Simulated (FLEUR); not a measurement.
# How the ratio c/a moves the moments of EuO, part 2 of 2

Wanted: the trend of the moments of EuO with the ratio c/a.

FLEUR MaX-R8.1; PBE with U = 6 eV on Eu f; all-electron FLAPW, Dirac cores, scalar-relativistic bands.

So far, largest spin moment in the muffin-tin sphere (μB): step 2 (factor 1, start ferro +) 6.94; step 3 (factor 1, start antiferro q=(0,1/2,1/2) +-) 6.91.

## Step 4: Factor 1.1, start ferro +

The farthest finished point is shown in full.

The k list default-1 (kpts.xml, not shown) is a Γ-centred 8×8×8 mesh.

inp.xml

```
<?xml version="1.0" encoding="UTF-8" standalone="no"?>
<fleurInput fleurInputVersion="0.39">
   <comment>
      EuO
   </comment>
   <calculationSetup>
      <cutoffs Kmax="3.9" Gmax="11.7" GmaxXC="11.7" numbands="0"/>
      <scfLoop itmax="110" minDistance="0.0001" maxIterBroyd="15" imix="Anderson" alpha="0.05" precondParam="0.0" spinf="2.0" sdNocoIR="T"/>
      <coreElectrons ctail="T" frcor="F" kcrel="0" coretail_lmax="0"/>
      <xcFunctional name="pbe" relativisticCorrections="F"/>
      <magnetism jspins="2"/>
      <soc l_soc="F" theta="0.0" phi="0.0" spav="F"/>
      <expertModes spex="0" secvar="F"/>
      <geometryOptimization l_f="F" forcealpha="1.0" forcemix="BFGS" epsdisp="0.00001" epsforce="0.00001"/>
      <ldaU l_linMix="F" mixParam="0.05" spinf="1.0"/>
   </calculationSetup>
   <cell>
      <bzIntegration valenceElectrons="23.0" mode="hist" fermiSmearingEnergy="0.00183747">
         <kPointListSelection listName="default-1"/>
         <xi:include xmlns:xi="http://www.w3.org/2001/XInclude" href="kpts.xml"> </xi:include>
      </bzIntegration>
      <xi:include xmlns:xi="http://www.w3.org/2001/XInclude" href="sym.xml"> </xi:include>
      <bulkLattice scale="1.0">
         <bravaisMatrix>
            <row-1>    0.0000000000000000     4.6340962079262065     5.3463092167814663</row-1>
            <row-2>    4.6340962079262065     0.0000000000000000     5.3463092167814663</row-2>
            <row-3>    4.6340962079262065     4.6340962079262065     0.0000000000000000</row-3>
         </bravaisMatrix>
      </bulkLattice>
   </cell>
   <atomSpecies>
      <species name="Europium (7.000" element="Eu" atomicNumber="63">
         <mtSphere radius="2.72" gridPoints="899" logIncrement="0.015"/>
         <atomicCutoffs lmax="10" lnonsphr="8"/>
         <electronConfig flipSpins="F">
            <coreConfig>(1s1/2) (2s1/2) (2p1/2) (2p3/2) (3s1/2) (3p1/2) (3p3/2) (4s1/2) (3d3/2) (3d5/2) (4p1/2) (4p3/2) (4d3/2) (4d5/2)</coreConfig>
            <valenceConfig>(5s1/2) (5p1/2) (5p3/2) (6s1/2) (4f5/2) (4f7/2)</valenceConfig>
            <stateOccupation state="(4f5/2)" spinUp="3.0" spinDown="0.0"/>
            <stateOccupation state="(4f7/2)" spinUp="4.0" spinDown="0.0"/>
         </electronConfig>
         <energyParameters s="6" p="6" d="5" f="4"/>
         <ldaU l="3" U="6.0" J="0.0" l_amf="F"/>
         <lo type="SCLO" l="0" n="5" eDeriv="0"/>
         <lo type="SCLO" l="1" n="5" eDeriv="0"/>
      </species>
      <species name="Oxygen (O)" element="O" atomicNumber="8">
         <mtSphere radius="1.54" gridPoints="509" logIncrement="0.021"/>
         <atomicCutoffs lmax="6" lnonsphr="4"/>
         <electronConfig flipSpins="F">
            <coreConfig>(1s1/2)</coreConfig>
            <valenceConfig>(2s1/2) (2p1/2) (2p3/2)</valenceConfig>
            <stateOccupation state="(2p1/2)" spinUp="0.666667" spinDown="0.666667"/>
            <stateOccupation state="(2p3/2)" spinUp="1.333333" spinDown="1.333333"/>
         </electronConfig>
         <energyParameters s="2" p="2" d="3" f="4"/>
      </species>
   </atomSpecies>
   <atomGroups>
      <atomGroup species="Europium (7.000">
         <relPos label="                   1">.0000000000 .0000000000 .0000000000</relPos>
         <force calculate="T" relaxXYZ="TTT"/>
      </atomGroup>
      <atomGroup species="Oxygen (O)">
         <relPos label="                   2">1.000/2.000 1.000/2.000 1.000/2.000</relPos>
         <force calculate="T" relaxXYZ="TTT"/>
      </atomGroup>
   </atomGroups>
   <output dos="F" band="F" slice="F">
      <bandDOS minEnergy="-.5*Htr" maxEnergy="0.5*Htr" sigma="0.015" storeEVData="T"/>
      <plotting iplot="0" polar="F">
         <plot TwoD="T" vec1="  1.0  0.0  0.0" vec2="  0.0  1.0  0.0" vec3="  0.0  0.0  1.0" zero="  0.0  0.0  0.0" file="plot"/>
      </plotting>
      <moessbauerParams electricFieldGradient="F" isomerShift="F" coreHyperfine="F" valenceHyperfine="F"/>
   </output>
</fleurInput>
```

crystal.txt

```
EuO
&input film=F cartesian=F /
0.00000000000  2.45225810640  2.82914500000
2.45225810640  0.00000000000  2.82914500000
2.45225810640  2.45225810640  0.00000000000
1.8897261246
1.0 1.0 1.0

2
63 0.00000000000  0.00000000000  0.00000000000 : 7.000
8 0.50000000000  0.50000000000  0.50000000000

&kpt div1=8 div2=8 div3=8 gamma=T /
```

Command:

```sh
$ OMP_NUM_THREADS=1 inpgen -f crystal.txt > inpgen.log  # inp.xml is then edited as shown
$ OMP_NUM_THREADS=1 mpirun -n 4 fleur_MPI > fleur.log
```

Output:

```text
[banner, memory and clock lines left out]
Welcome to FLEUR        (www.flapw.de)
      MaX-Release 8.1          (www.max-centre.eu)

 ========== k-point set info ==========
 Selected k-point list: default-1
 k-point list type: mesh
 0 x 0 x 0
 Number of k points: 60

 [... set-up left out ...]
 Iteration:     1   Distance:      20.46164807 me/bohr^3
 Iteration:     2   Distance:      16.91387534 me/bohr^3
 Iteration:     3   Distance:       6.73939337 me/bohr^3
 Iteration:     4   Distance:       6.12793466 me/bohr^3
 Iteration:     5   Distance:       4.35019201 me/bohr^3
[...]
[... left out ...]
            <freeEnergy value="-10927.8343715592"/>
            <extrapolationTo0K value="-10927.8343590427"/>
         </totalEnergy>
         [... left out ...]
         <ldaUDensityMatrixConvergence>
            <distance spin="1" distance="0.000001"/>
            <distance spin="2" distance="0.000000"/>
         </ldaUDensityMatrixConvergence>
         <densityConvergence units="me/bohr^3">
            <chargeDensity spin="1" distance="0.0000593417"/>
            <chargeDensity spin="2" distance="0.0000439353"/>
            <overallChargeDensity distance="0.0000718862"/>
            <spinDensity distance="0.0000757356"/>
         </densityConvergence>
      </iteration>
```

Run time: 19 s. Hardware: 4 MPI ranks of Intel Xeon Platinum 8488C (Sapphire Rapids), shared host; peak memory 0.27 GiB; 75 s of CPU time.

Spin moment in the muffin-tin sphere by atom:

| atom | spin moment in the muffin-tin sphere (μB) |
| --- | --- |
| Eu1 | 6.93 |
| O2 | -0.09 |

This step gave:

```
free energy                                                       : -297361.5219 eV
program's band gap on this mesh (in a metal only a level spacing) : 0.01201 eV
magnetization                                                     : 7 μB
final state                                                       : ferromagnetic, with opposed induced moments
```

After 18 cycles the largest moment stands at 6.93 μB.

## Step 5: Factor 1.1, start antiferro q=(0,1/2,1/2) +-

The k list default-1 (kpts.xml, not shown) is a Γ-centred 8×4×8 mesh.

inp.xml, as its differences from that of step 4:

```diff
@@ -17,3 +17,3 @@
    <cell>
-      <bzIntegration valenceElectrons="23.0" mode="hist" fermiSmearingEnergy="0.00183747">
+      <bzIntegration valenceElectrons="46.0" mode="hist" fermiSmearingEnergy="0.00183747">
          <kPointListSelection listName="default-1"/>
@@ -25,4 +25,4 @@
             <row-1>    0.0000000000000000     4.6340962079262065     5.3463092167814663</row-1>
-            <row-2>    4.6340962079262065     0.0000000000000000     5.3463092167814663</row-2>
-            <row-3>    4.6340962079262065     4.6340962079262065     0.0000000000000000</row-3>
+            <row-2>    9.2681924158524129     0.0000000000000000    10.6926184335629326</row-2>
+            <row-3>    9.2681924158524129     4.6340962079262065     5.3463092167814663</row-3>
          </bravaisMatrix>
@@ -39,2 +39,16 @@
             <stateOccupation state="(4f7/2)" spinUp="4.0" spinDown="0.0"/>
+         </electronConfig>
+         <energyParameters s="6" p="6" d="5" f="4"/>
+         <ldaU l="3" U="6.0" J="0.0" l_amf="F"/>
+         <lo type="SCLO" l="0" n="5" eDeriv="0"/>
+         <lo type="SCLO" l="1" n="5" eDeriv="0"/>
+      </species>
+      <species name="Europium (-7.000" element="Eu" atomicNumber="63">
+         <mtSphere radius="2.72" gridPoints="899" logIncrement="0.015"/>
+         <atomicCutoffs lmax="10" lnonsphr="8"/>
+         <electronConfig flipSpins="F">
+            <coreConfig>(1s1/2) (2s1/2) (2p1/2) (2p3/2) (3s1/2) (3p1/2) (3p3/2) (4s1/2) (3d3/2) (3d5/2) (4p1/2) (4p3/2) (4d3/2) (4d5/2)</coreConfig>
+            <valenceConfig>(5s1/2) (5p1/2) (5p3/2) (6s1/2) (4f5/2) (4f7/2)</valenceConfig>
+            <stateOccupation state="(4f5/2)" spinUp="0.0" spinDown="3.0"/>
+            <stateOccupation state="(4f7/2)" spinUp="0.0" spinDown="4.0"/>
          </electronConfig>
@@ -62,4 +76,12 @@
       </atomGroup>
+      <atomGroup species="Europium (-7.000">
+         <relPos label="                   2">.0000000000 1.000/2.000 .0000000000</relPos>
+         <force calculate="T" relaxXYZ="TTT"/>
+      </atomGroup>
       <atomGroup species="Oxygen (O)">
-         <relPos label="                   2">1.000/2.000 1.000/2.000 1.000/2.000</relPos>
+         <relPos label="                   3">1.000/2.000 .0000000000 1.000/2.000</relPos>
+         <force calculate="T" relaxXYZ="TTT"/>
+      </atomGroup>
+      <atomGroup species="Oxygen (O)">
+         <relPos label="                   4">1.000/2.000 1.000/2.000 1.000/2.000</relPos>
          <force calculate="T" relaxXYZ="TTT"/>
```

crystal.txt

```
EuO
&input film=F cartesian=F /
0.00000000000  2.45225810640  2.82914500000
4.90451621280  0.00000000000  5.65829000000
4.90451621280  2.45225810640  2.82914500000
1.8897261246
1.0 1.0 1.0

4
63 0.00000000000  0.00000000000  0.00000000000 : 7.000
63 0.00000000000  0.50000000000  0.00000000000 : -7.000
8 0.50000000000  0.00000000000  0.50000000000
8 0.50000000000  0.50000000000  0.50000000000

&kpt div1=8 div2=4 div3=8 gamma=T /
```

Output:

```text
[banner, memory and clock lines left out]
Welcome to FLEUR        (www.flapw.de)
      MaX-Release 8.1          (www.max-centre.eu)

 ========== k-point set info ==========
 Selected k-point list: default-1
 k-point list type: mesh
 0 x 0 x 0
 Number of k points: 80

 [... set-up left out ...]
 Iteration:     1   Distance:      20.39632295 me/bohr^3
 Iteration:     2   Distance:      16.89520321 me/bohr^3
 Iteration:     3   Distance:       6.77336397 me/bohr^3
 Iteration:     4   Distance:       5.93430842 me/bohr^3
 Iteration:     5   Distance:       5.08777823 me/bohr^3
[...]
[... left out ...]
            <freeEnergy value="-21855.6667822586"/>
            <extrapolationTo0K value="-21855.6667813303"/>
         </totalEnergy>
         [... left out ...]
         <ldaUDensityMatrixConvergence>
            <distance spin="1" distance="0.000001"/>
            <distance spin="2" distance="0.000001"/>
         </ldaUDensityMatrixConvergence>
         <densityConvergence units="me/bohr^3">
            <chargeDensity spin="1" distance="0.0000361626"/>
            <chargeDensity spin="2" distance="0.0000361627"/>
            <overallChargeDensity distance="0.0000623347"/>
            <spinDensity distance="0.0000366787"/>
         </densityConvergence>
      </iteration>
```

It took 87 s on 4 MPI ranks; peak memory 0.47 GiB.

This step gave:

```yaml
free_energy: -594722.9905 eV
program_s_band_gap_on_this_mesh_in_a_metal_only_a_level_spacing: 0.5340 eV
magnetization: 0 μB
final_state: antiferromagnetic
largest_moment: 6.903 μB
```

After 18 cycles the largest moment stands at 6.90 μB.

## Step 6: Trends

In all 18 runs were made at the factors 0.9, 0.93, 0.96, 0.98, 1, 1.02, 1.04, 1.07 and 1.1, of which 18 converged. The tables hold the factors at which the parallel start converged, and CPU times count converged runs alone. Differences are of free energies.

Final states:

| factor on c at fixed volume | ferro + | antiferro q=(0,1/2,1/2) +- | CPU time (s) |
| --- | --- | --- | --- |
| 0.9 | ferromagnetic, with opposed induced moments | antiferromagnetic | 452.3 |
| 0.93 | ferromagnetic, with opposed induced moments | antiferromagnetic | 507.1 |
| 0.96 | ferromagnetic, with opposed induced moments | antiferromagnetic | 474.2 |
| 0.98 | ferromagnetic, with opposed induced moments | antiferromagnetic | 507.2 |
| 1 | ferromagnetic, with opposed induced moments | antiferromagnetic | 491.2 |
| 1.02 | ferromagnetic, with opposed induced moments | antiferromagnetic | 461.8 |
| 1.04 | ferromagnetic, with opposed induced moments | antiferromagnetic | 489.5 |
| 1.07 | ferromagnetic, with opposed induced moments | antiferromagnetic | 463 |
| 1.1 | ferromagnetic, with opposed induced moments | antiferromagnetic | 422.1 |

The energy over the lowest point, ferro + by factor on c at fixed volume:

| factor on c at fixed volume | energy over the lowest point, ferro + (meV a primitive cell) |
| --- | --- |
| 0.9000 | 345 |
| 0.9300 | 148 |
| 0.9600 | 41.5 |
| 0.9800 | 6.93 |
| 1.0000 | 0 |
| 1.0200 | 4.88 |
| 1.0400 | 32.3 |
| 1.0700 | 101 |
| 1.1000 | 198 |

Table of largest sphere moment by factor on c at fixed volume:

| factor on c at fixed volume | ferro + (μB) | antiferro q=(0,1/2,1/2) +- (μB) |
| --- | --- | --- |
| 0.9000 | 6.93 | 6.90 |
| 0.9300 | 6.93 | 6.91 |
| 0.9600 | 6.94 | 6.91 |
| 0.9800 | 6.94 | 6.91 |
| 1.0000 | 6.94 | 6.91 |
| 1.0200 | 6.94 | 6.91 |
| 1.0400 | 6.94 | 6.91 |
| 1.0700 | 6.94 | 6.91 |
| 1.1000 | 6.93 | 6.90 |

The net moment, ferro + stays at 7.00 μB a primitive cell for factor on c at fixed volume from 0.9 to 1.1.

Table of energy less that of the parallel start, antiferro q=(0,1/2,1/2) +- by factor on c at fixed volume:

| factor on c at fixed volume | energy less that of the parallel start, antiferro q=(0,1/2,1/2) +- (meV a seeded atom) |
| --- | --- |
| 0.9000 | 22.3 |
| 0.9300 | 21.2 |
| 0.9600 | 20.6 |
| 0.9800 | 20.5 |
| 1.0000 | 20.9 |
| 1.0200 | 21.6 |
| 1.0400 | 22.5 |
| 1.0700 | 24.3 |
| 1.1000 | 26.7 |

## Step 7: Summary of results

* largest moment, parallel start: 6.93 μB at 0.9, 6.93 μB at 1.1
* net moment, parallel start: 7.00 to 7 μB a primitive cell
* start antiferro q=(0,1/2,1/2) +- less the parallel start: +22.3 meV at 0.9, +26.7 meV at 1.1, a seeded atom

**Reading.** The largest moment of the parallel start goes from 6.93 μB at 0.9 to 6.93 μB at 1.1. Its energy is least at 1 of the points run. The start antiferro q=(0,1/2,1/2) +- lies over the parallel start at every point where both finished. The opposed order is one of several, taken for its small cell; another can lie lower, so the scan does not name the ground state. Atoms were not relaxed at any point. The f shell is half filled, so the spin-only picture is fair.

[Logs and program files are shortened in this print: banners, set-up blocks, solver, clock and traceback lines can be left out without a mark of their own.]

[Logs are printed without paths, hosts, clocks, repeated set-up lines and the standing remarks that a program may print on its own settings, such as how far it seeks lower states.]

[Hosts, paths, dates, database ids (printed as entryN), source tags and the programs' standing remarks are cut or masked in the printed files.]

[Where a cell is said to come from a database of computed structures, the database is the Materials Project.]
